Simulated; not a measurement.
Rows from a G0W0 calculation on CaHBr (layers cut from the bulk crystal) (G0W0 on PBEsol, plane waves, PAW; PAW set soft_1; 6×6×1 mesh, 814 empty bands, screening to 65 eV, PAW set soft_1 files), in eV. Spin-orbit coupling is left out.

| row | k | band | start | Σx | Σc at the solution | Vxc |
| --- | --- | --- | --- | --- | --- | --- |
| A | (0.000, 0.167, 0.000) | c1 | -2.400 | -6.750 | -4.146 | -12.484 |
| B | Γ | c1 | -2.823 | -6.631 | -4.038 | -12.238 |
| C | (0.000, 0.167, 0.000) | c2 | -2.303 | -7.005 | -4.203 | -12.875 |
| D | Γ | v1 | -6.815 | -18.418 | 2.216 | -15.061 |
| E | Γ | c2 | -2.708 | -6.724 | -4.134 | -12.492 |
| F | (0.000, 0.167, 0.000) | v1 | -6.737 | -17.407 | 2.079 | -14.223 |

Q: Give the quasiparticle energies and the shift of each level.

The quasiparticle equation reads E = start + Σx + Σc(E) − Vxc.

| row | E (eV) | shift (eV) |
| --- | --- | --- |
| A | -0.811 | +1.589 |
| B | -1.254 | +1.568 |
| C | -0.636 | +1.667 |
| D | -7.957 | −1.142 |
| E | -1.075 | +1.634 |
| F | -7.842 | −1.105 |

The gap over the computed points goes from 3.91 eV to 6.59 eV.

Limits: not at the basis limit; coarse mesh for a sheet; no spin-orbit coupling.

Measured cost: 75 s on 1 × NVIDIA H100 80GB HBM3 (shared by up to 6 runs) with 2 threads of AMD EPYC 7R13 (Zen 3), shared host (G0W0, PBEsol, CaHBr, 12 atoms, k-mesh 6×6×1, cutoff 420 eV, 814 empty bands, screening cutoff 65 eV, contour deformation).

[Runs of the session that timed out or met a known fault of the program may be left out.]

[Cells called generated may have been cut or substituted from an entry of the Crystallography Open Database or the Materials Project.]

[Hosts, paths, dates, database ids (printed as entryN), source tags and the programs' standing remarks are cut or masked in the printed files.]
